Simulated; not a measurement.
# Charge state −2 of O_i (void) in SiC (P6_3mc), part 2 of 2

Wanted: the geometry of O_i (void) at charge −2 in SiC (P6_3mc), and the states that it brings. We take a cell of 108 host atoms with 1 O put in.

Plane-wave PAW DFT, r2SCAN; relaxation and single points of a defect supercell at fixed charge in a uniform background.

So far: Starting point; Relaxation, r2SCAN.

## Step 3: Levels and charges at this geometry

Level of this step: plane-wave PAW DFT, r2SCAN; single point of a charged defect supercell on the structure relaxed with r2SCAN; PAW set soft_1.

Defect states can disperse in a cell of this size, so the energy is taken again at a 2×2×2 shifted mesh, on the relaxed structure. This run also reports how far each state near the gap is spread.

The sampling is now a 2×2×2 shifted mesh.

Contents of qm2.point/input.yaml:

```yaml
crystal:
  checkpoint: "../qm2.relax.run"
  host: checkpoint
total_charge: -2
basis:
  ecutwfc: 500
  xc_grid: 2
hamiltonian:
  xc: r2scan
  pseudopotentials: { kind: paw, paw: { folder: soft_1 } }
kpoints:
  mp_grid: { grid: [2, 2, 2], shift: [0.5, 0.5, 0.5] }
scf:
  occupations: { method: fermi_dirac, width: 0.01 }
  max_iter: 100
output:
  forces: true
  eigenvalues: true
  charged_corrections:
    epsilon: [7.09, 7.09, 7.35]
    static_epsilon: [10.43, 10.43, 10.95]
    defect_position: [0.111111, 0.222222, 0.437048]
  eigenstates: { localisation: true }
  populations: true
  band_densities: [{ bands: [v1, v1] }, { bands: [c1, c1] }]
  write_density: true
  write_potential: true
  volumetric_format: npy
  elf: true
checkpoint:
  read: "../qm2.relax.run"
  write: "../qm2.point.run"
  compress: false
  write_wavefunctions: false
  write_every: 100000
```

Launch:

```
> dft run input.yaml --threads 4 --pin off --max-ram 15073MiB --backend cpu --events-out ev --progress --plain --runs-dir out
```

Numbers of over 12 decimals in the logs are rounded to 6 here.

The log of the run:

```text
[...]
crystal.checkpoint: the structure is that of <dir>, a `relax` run, at its step 8: its result, under r2scan at a charge of -2 e; 109 atoms read, 0 with a starting moment; crystal.structure_sha256 for this input is
[...]
Crystal: 109 atoms, lattice volume = 1116.095 Å³
Basis set: ecut = 500 eV, 28399 PW (Γ), exchange–correlation on 144×144×240 points (8 copies of the dense FFT grid, shifted against one another)
Bands: 329, of which v1, the nominal top of the filled ones, is band 220 counted from 1 (219 counted from 0)
Symmetry: 1 space group operations
[...]
k-points: 4 of 8 (time reversal used)
[...]
SCF iter   7: F=-48673.997454 eV  HF=-48673.997454 eV  |F-HF|=1.38e-10  |Δ(HF+E_count)|=   8.29e-8  Δρ=7.62e-7  dr2=6.42e-9  dr2_τ=6.15e-10  ethr=2.27e-11  ⟨swp⟩=15.0  Hψ=9575  notcnv=0
SCF 1 converged in 7 iterations: F = -48673.997454 eV  dr2 = 6.42e-9
[...]
SCF converged after 7 iterations
Free energy (F): -48673.997454 eV
[...]
Internal energy: -48673.997454 eV  (E = F + TS)
E sigma→0 (E₀):  -48673.997454 eV
Fermi energy:    10.967236 eV
[...]
--- Forces (eV/Å), atoms counted from 1 ---
  atom   1  Si     0.03577140    -0.01843836     0.03416873
  atom   2  Si    -0.03200372     0.02721410     0.03840040
  [... 2 atoms left out ...]
  atom   5  Si    -0.00818214    -0.09859672     0.03752476
  [... 2 atoms left out ...]
  atom   8  C      0.08260742     0.03346193    -0.01781974
  [... 5 atoms left out ...]
  atom  14  Si    -0.05193504     0.05713143     0.02991388
  [... 2 atoms left out ...]
  atom  17  Si    -0.03203577     0.01224901    -0.00620062
  [... 2 atoms left out ...]
  atom  20  C      0.04904654    -0.02167716    -0.07160334
  [... 32 atoms left out ...]
  atom  53  Si     0.09101844     0.05931666     0.03629693
  [... 2 atoms left out ...]
  atom  56  C      0.02641882    -0.09455575    -0.02173077
  [... 17 atoms left out ...]
  atom  74  Si    -0.07238588     0.01119401     0.02830910
  [... 34 atoms left out ...]
  atom 109  O     -0.00812056    -0.00330832     0.09180159
  max |Σ_I F_I| component: 4.09e-2 eV/Å
[...]
F Makov-Payne    = n/a  (the rows are of the electrons' constant alone; dft place-levels tells what screens the charge)
[...]
--- Band table (eV) ---
[...]
[... further k-points left out ...]
--- Löwdin populations: 109 sites ---
  site symbol       q [e]
     0     Si      2.9474
     1     Si      2.9523
  [... 2 atoms left out ...]
     4     Si      2.8791
  [... 2 atoms left out ...]
     7      C      4.9657
  [... 5 atoms left out ...]
    13     Si      2.9515
  [... 2 atoms left out ...]
    16     Si      2.8808
  [... 2 atoms left out ...]
    19      C      4.9648
  [... 32 atoms left out ...]
    52     Si      2.8789
  [... 2 atoms left out ...]
    55      C      4.9656
  [... 17 atoms left out ...]
    73     Si      2.9515
  [... 34 atoms left out ...]
   108      O      6.8063
  spilling = 0.010536 (of n_electrons = 440.000000)
--- Band densities, each state counted as filled ---
  window                                       electrons  max residual (eV)  cut levels
  bands: [v1, v1]                               2.000000             1.6e-9           0
  bands: [c1, c1]                               2.000000             2.9e-4           0
```

Run time: 4.4 min. Hardware: 4 threads of Arm Neoverse V1, shared host; peak memory 8.1 GiB; 17 min of CPU time.

Under r2SCAN at a 2×2×2 shifted mesh the largest force component on this structure is 0.10 eV/Å.

States next to the filling edge at the first k-point, on the run's own zero (eigenstates.tsv). The participation number counts the atoms that a state is spread over, of 109; bands count from 0.

```csv
spin,band,energy (eV),occupation,participation,largest share on,share
both,214,9.055,2.00,57.3,C59,0.05
both,215,9.132,2.00,52.5,C83,0.06
both,216,9.216,2.00,44.0,O109,0.07
both,217,9.584,2.00,20.5,O109,0.11
both,218,9.666,2.00,15.5,O109,0.15
both,219,9.963,2.00,9.3,O109,0.29
both,220,12.230,0.00,70.0,Si28,0.02
both,221,12.262,0.00,66.1,Si64,0.03
both,222,12.615,0.00,73.3,Si63,0.03
both,223,12.730,0.00,70.2,Si39,0.03
both,224,12.875,0.00,93.7,Si85,0.02
```

Under r2SCAN at the first k-point of a 2×2×2 shifted mesh, the highest filled state is spread over 9 of 109 atoms, and the lowest empty one, 2.27 eV above it, is spread over 70 of 109 atoms.

Valence electrons by atom (Löwdin), nearest atoms first, with the excess over far atoms of the same element, which can also hold differences between inequivalent host sites (the log counts sites from 0):

```csv
atom,distance from the centre (Å),electrons,excess
O109,0.42,6.806,-
Si5,1.89,2.879,-0.073
Si53,1.89,2.879,-0.074
Si17,1.90,2.881,-0.072
C8,2.11,4.966,-0.022
C56,2.11,4.966,-0.022
C20,2.11,4.965,-0.023
Si2,2.36,2.952,0.000
```

Smooth density of the highest filled band in the ac plane at fractional y = 0.222, through the centre, with atoms of Si and C and O within 0.45 Å of it.

Ten steps, logarithmic in the rise over the least value, from '_' (0.00 × 1e-1 Å⁻³) to '@' (8.07 × 1e-1 Å⁻³), each cell a mean:
```
____________________________________________________
____________________________________________________
____________________________________________________
____________________________________________________
____________________________________________________
____________________________________________________
____________________________________________________
____....____________....________________....________
____________________________________________________
____________________________________________________
..__....____::::..____________________________..::::
__==####++....::::____________________________..::::
__==@@@@**..________________________________________
..++%%@@**::________________________________________
__::----::____....______________________________....
____________________________________________________
____________________________________________________
____________________________________________________
____________________________________________________
____________________________________________________
____________________________________________________
____________________________________________________
____________________________________________________
____________________________________________________
```
Columns run along a (9.2 Å), rows up along c (15.1 Å). Atoms in or near the plane, at fractional coordinates: Si at (0.11, 0.83), Si at (0.11, 0.17), C at (0.11, 0.71), C at (0.11, 0.04), Si at (0.45, 0.83), Si at (0.44, 0.17), C at (0.45, 0.71), C at (0.44, 0.04), Si at (0.78, 0.83), Si at (0.78, 0.17), C at (0.78, 0.71), C at (0.78, 0.04), O at (0.11, 0.46).

Smooth density of the lowest empty band in the ac plane at fractional y = 0.222, through the centre, with atoms of Si and C and O within 0.45 Å of it.

Ten steps, logarithmic in the rise over the least value, from '_' (0.00 × 1e-2 Å⁻³) to '@' (1.38 × 1e-2 Å⁻³), each cell a mean:
```
##++::==++**####**++==--++**##%%%%##++----++**%%%%%%
++--....::--==++++==::::--==++****++--::::--++******
::::::::::::::::::::::--------::::::::::------------
====--::----::::--====----====--::--==----==++==----
====::..::::::----==--..::======------::..--++++====
--::----::........::==++==--::::::::--==++==::------
::--==++==::..__..--**##**==::......--++****==....::
..::::::::------::..::::::..::----::....::--::......
........::--======--....::::--==++==--::....::::::::
________..::::--::::........::------::..____........
..__________......__________..::::..__________..::::
::::::::::::::::::::::........::::::::::::......::::
..==****==::..::------::::::::::::----------====--::
::::====::..::--==--::::::::--====----::----==++++==
--....::::--====--::....::::==++++==::....::--++++++
========++++==----==++++++++========++++++++++==----
************==--++####%%%%##**==--**##%%%%%%##**====
**##%%%%##**++--++##%%@@@@%%**==--**%%@@@@@@%%**----
**%%%%%%%%**++--++##@@@@@@%%**====**%%@@@@@@##++--==
####**************######**++++**##########**++==++**
####**==**%%%%%%%%%%##++==**####%%%%%%##++++********
******++++**##########**++++++**######****++++++++**
++########**++++++**%%%%%%##====++++++##%%%%##++====
##****##%%####**++**##%%%%%%######**++**%%%%%%######
```
Columns run along a (9.2 Å), rows up along c (15.1 Å). Atoms in or near the plane, at fractional coordinates: Si at (0.11, 0.83), Si at (0.11, 0.17), C at (0.11, 0.71), C at (0.11, 0.04), Si at (0.45, 0.83), Si at (0.44, 0.17), C at (0.45, 0.71), C at (0.44, 0.04), Si at (0.78, 0.83), Si at (0.78, 0.17), C at (0.78, 0.71), C at (0.78, 0.04), O at (0.11, 0.46).

Electrostatic potential energy in the ac plane at fractional y = 0.222, through the centre, with atoms of Si and C and O within 0.45 Å of it. With pseudopotentials it is smooth inside the atoms' cores, unlike the true potential.

Ten even steps from '_' (-30 eV) to '@' (13 eV), each cell a mean:
```
%%@@@@@@@@%%######%%@@@@@@@@%%####%%%%@@@@@@@@%%####
@@@@@@@@@@@@@@@@@@@@@@@@@@@@@@@@@@@@@@@@@@@@@@@@@@@@
%%##++++**%%@@@@@@%%**++++##%%@@@@%%%%**==**%%@@@@@@
##::--==..++%%@@%%**..==--::##%%%%%%==::==::==%%@@%%
##--::::::**%%@@%%**::::::--##@@@@%%++::--::++%%@@@@
@@%%****##@@@@@@@@@@##++**%%@@@@@@@@%%##++##%%@@@@@@
%%++____::%%@@%%@@%%--____==%%@@@@@@**..__..##@@%%@@
%%**::::==%%##**##%%++::::**%%##**####--::--####**##
%%@@@@@@@@@@%%##%%%%@@@@@@@@%%####%%@@@@@@@@@@%%####
@@@@@@@@@@@@@@@@@@@@@@@@@@@@@@@@@@@@@@@@@@@@@@@@@@@@
@@@@@@@@@@@@%%%%@@@@@@@@@@@@@@%%%%@@@@@@@@@@@@@@%%%%
##%%####%%%%****##%%@@@@@@@@%%##**%%@@@@@@@@@@%%****
##==____::####**##%%@@@@@@@@%%####%%@@@@@@@@@@%%##**
@@##====**@@@@@@@@@@@@@@@@@@@@@@@@@@@@@@@@@@@@@@@@@@
@@@@@@@@@@@@%%%%%%@@@@@@@@@@@@%%%%@@@@@@@@@@@@@@%%%%
%%@@@@@@@@%%##**##%%@@@@@@@@%%****##@@@@@@@@@@##**##
%%@@@@@@@@%%####%%%%@@@@@@@@%%####%%@@@@@@@@@@%%####
@@@@@@@@@@@@@@@@@@@@@@@@@@@@@@@@@@@@@@@@@@@@@@@@@@@@
%%##++++**%%@@@@@@%%**++++##%%@@@@@@%%**==**%%@@@@@@
##::--==..++%%@@%%++..==--::##%%@@%%--::==::==%%%%%%
##--::::::**%%@@%%**::::::--##@@@@%%==::--::++%%@@@@
@@%%**++##@@@@@@@@@@##++**%%@@@@@@@@%%**++**%%@@@@@@
%%++____::%%@@%%@@%%--____++%%@@%%%%**..__..##@@%%%%
%%**::..==%%##**####==..::**%%##**####--..--####****
```
Columns run along a (9.2 Å; values clipped at the 3rd and 97th percentile), rows up along c (15.1 Å). Atoms in or near the plane, at fractional coordinates: Si at (0.11, 0.83), Si at (0.11, 0.17), C at (0.11, 0.71), C at (0.11, 0.04), Si at (0.45, 0.83), Si at (0.44, 0.17), C at (0.45, 0.71), C at (0.44, 0.04), Si at (0.78, 0.83), Si at (0.78, 0.17), C at (0.78, 0.71), C at (0.78, 0.04), O at (0.11, 0.46).

From the caveats of place-levels on the r2SCAN run of this state at a 2×2×2 shifted mesh, each cut to its opening words:

- charge −2: it parts from the run at its places by a charge that spreads by about 2.2 Å along one vector (1.4 Å or more is wide), by its potential at epsilon [7.09, 7.09, [...]

## Step 4: Summary of results

| Property | Result |
| --- | --- |
| charge | −2 |
| total moment | none, the run has no spin polarisation |
| energy gained in the first finished relaxation of this state as set up | 7.47 eV, from the start as set up |
| largest displacement from the places given at the start | 0.42 Å |
| neighbours of O109 | Si 1.73, Si 1.73, Si 1.73, C 2.29, C 2.29, C 2.29, C 2.34, C 2.34, C 2.34 Å |
| highest filled state at the first k-point | spread over 9 of 109 atoms |
| lowest empty state at the first k-point | 2.27 eV above it, spread over 70 of 109 atoms |

What this shows: At charge −2 the cell relaxes by 7.47 eV from its start (a figure that depends in part on that start) in its first finished relaxation; after the last one (r2SCAN) atoms stand up to 0.42 Å from the places given at the start; at the first k-point the highest filled state is spread over 9 of 109 atoms and the lowest empty one lies 2.27 eV above it. place-levels (r2SCAN) holds charge −2 at 0 μB, and puts (−1/−2) at 0.96 eV (no change of the lowest state) above the valence top, with a gap of 2.37 eV. The energy fell by 7.467 eV from the randomly displaced start; against the sites as typed, O109 ends farthest off, by 0.42 Å. Against a neutral run at the same places, place-levels reads the difference in charge as wide (2.24 Å where it is widest against the cell, wide from 1.39 Å); the carrier so read can be that of either run. What this leaves open: r2SCAN makes the gap too small and tends to spread out bound carriers.

[Logs are printed without paths, hosts, clocks, repeated set-up lines and the standing remarks that a program may print on its own settings, such as how far it seeks lower states.]

[Hosts, paths, dates, database ids (printed as entryN), source tags and the programs' standing remarks are cut or masked in the printed files.]

[A defect's name tells the site on which it was built; relaxed atoms can leave that site.]

[For some hosts the program warned that the k-mesh of the response run may be too coarse for force constants and the static dielectric constant; such warnings are not shown here.]
